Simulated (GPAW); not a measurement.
The Ti L₃ edge of atom 1 in KTiS2 (R-3m), with 6 S at 2.52 Å (octahedral, site symmetry -3m), was computed in 3 ways: excited-electron core hole (neutral cell), half core hole and no core hole. Program and functional: GPAW, LDA, Gaussian full width 0.9 eV up to 4 eV, rising linearly to 3.5 eV at 25 eV; cells of 4 and 16 atoms (the run without a hole in the smaller).

Each run is counted from its own lowest empty level or Fermi level and scaled to a mean of 1 over its first 20 eV.

| E (eV) | run 1 | run 2 | run 3 |
| --- | --- | --- | --- |
| -2.00 | 0.00 | 0.00 | 0.00 |
| -1.25 | 0.01 | 0.00 | 0.01 |
| -0.50 | 0.97 | 0.54 | 1.12 |
| 0.25 | 6.58 | 4.53 | 6.86 |
| 1.00 | 4.77 | 5.79 | 5.08 |
| 1.75 | 5.53 | 3.88 | 6.20 |
| 2.50 | 2.43 | 4.00 | 1.18 |
| 3.25 | 0.30 | 0.65 | 0.29 |
| 4.00 | 0.26 | 0.29 | 0.25 |
| 4.75 | 0.23 | 0.25 | 0.22 |
| 5.50 | 0.26 | 0.30 | 0.27 |
| 6.25 | 0.31 | 0.35 | 0.33 |
| 7.00 | 0.45 | 0.52 | 0.48 |
| 7.75 | 0.62 | 0.66 | 0.64 |
| 8.50 | 0.67 | 0.67 | 0.68 |
| 9.25 | 0.62 | 0.64 | 0.62 |
| 10.00 | 0.57 | 0.60 | 0.57 |
| 10.75 | 0.50 | 0.51 | 0.48 |
| 11.50 | 0.36 | 0.36 | 0.35 |
| 12.25 | 0.28 | 0.28 | 0.28 |
| 13.00 | 0.26 | 0.26 | 0.27 |
| 13.75 | 0.27 | 0.27 | 0.28 |
| 14.50 | 0.28 | 0.28 | 0.28 |
| 15.25 | 0.28 | 0.29 | 0.29 |
| 16.00 | 0.30 | 0.32 | 0.31 |
| 16.75 | 0.32 | 0.33 | 0.33 |
| 17.50 | 0.34 | 0.34 | 0.35 |
| 18.25 | 0.36 | 0.35 | 0.37 |
| 19.00 | 0.37 | 0.36 | 0.38 |
| 19.75 | 0.37 | 0.36 | 0.38 |
| 20.50 | 0.35 | 0.35 | 0.35 |
| 21.25 | 0.32 | 0.32 | 0.33 |
| 22.00 | 0.32 | 0.31 | 0.33 |
| 22.75 | 0.34 | 0.33 | 0.36 |
| 23.50 | 0.37 | 0.36 | 0.39 |
| 24.25 | 0.40 | 0.39 | 0.42 |
| 25.00 | 0.41 | 0.41 | 0.42 |
| 25.75 | 0.41 | 0.41 | 0.42 |
| 26.50 | 0.41 | 0.40 | 0.42 |
| 27.25 | 0.40 | 0.39 | 0.41 |
| 28.00 | 0.40 | 0.38 | 0.41 |
| 28.75 | 0.40 | 0.38 | 0.41 |
| 29.50 | 0.40 | 0.39 | 0.41 |
| 30.25 | 0.39 | 0.39 | 0.41 |
| 31.00 | 0.38 | 0.38 | 0.39 |

**Question.** Which run is which?

Run 1: half core hole (area from −2 to 6 eV 16.1, main maxima 0.5 eV (7.33), 1.9 eV (5.81) and 8.4 eV (0.67)). Run 2: no core hole (area from −2 to 6 eV 15.2, main maxima 0.7 eV (6.79), 2.2 eV (5.09) and 8.2 eV (0.68)). Run 3: excited-electron core hole (neutral cell) (area from −2 to 6 eV 16.2, main maxima 0.4 eV (7.24), 1.6 eV (6.41) and 8.3 eV (0.68)). With each curve scaled to its own mean, the area from −2 to 6 eV with the hole is 16.2 against 15.2, and the centre of weight from −1 to 20 eV moves by -0.4 eV (first and strongest maxima below 20 eV: 0.7 eV (6.79), 2.2 eV (5.09) and 8.2 eV (0.68) without the hole, 0.4 eV (7.24), 1.6 eV (6.41) and 8.3 eV (0.68) with it); the shape changes all the same, by 42 % r.m.s.

Measured cost of this study's runs, whether or not they are used above (GPAW, LDA, KTiS2, cutoff 430 eV), all on 4 MPI ranks of Arm Neoverse V2, shared host:

| run | atoms | k-mesh | spectrum's k-mesh | empty bands | core hole | wall time |
| --- | --- | --- | --- | --- | --- | --- |
| SCF | 4 | 8×8×8 | – | – | – | 86 s |
| core-level spectrum | 4 | 11×11×11 | 6×6×6 | 59 | – | 4.7 min |
| core-level spectrum | 16 | 3×3×3 | 4×4×4 | 224 | XCH | 9.6 min |
| core-level spectrum | 16 | 3×3×3 | 4×4×4 | 224 | HCH | 9.4 min |

[Hosts, paths, dates, database ids (printed as entryN), source tags and the programs' standing remarks are cut or masked in the printed files.]

[Lists of maxima count a maximum above −3 eV only where it reaches 4 % of the highest in the window and stands out from its surroundings by 2 % of it (1.5 % where it reaches 55 %); shoulders and weaker maxima are passed over, and of the rest the first, up to two pre-edge ones and the few strongest are named.]
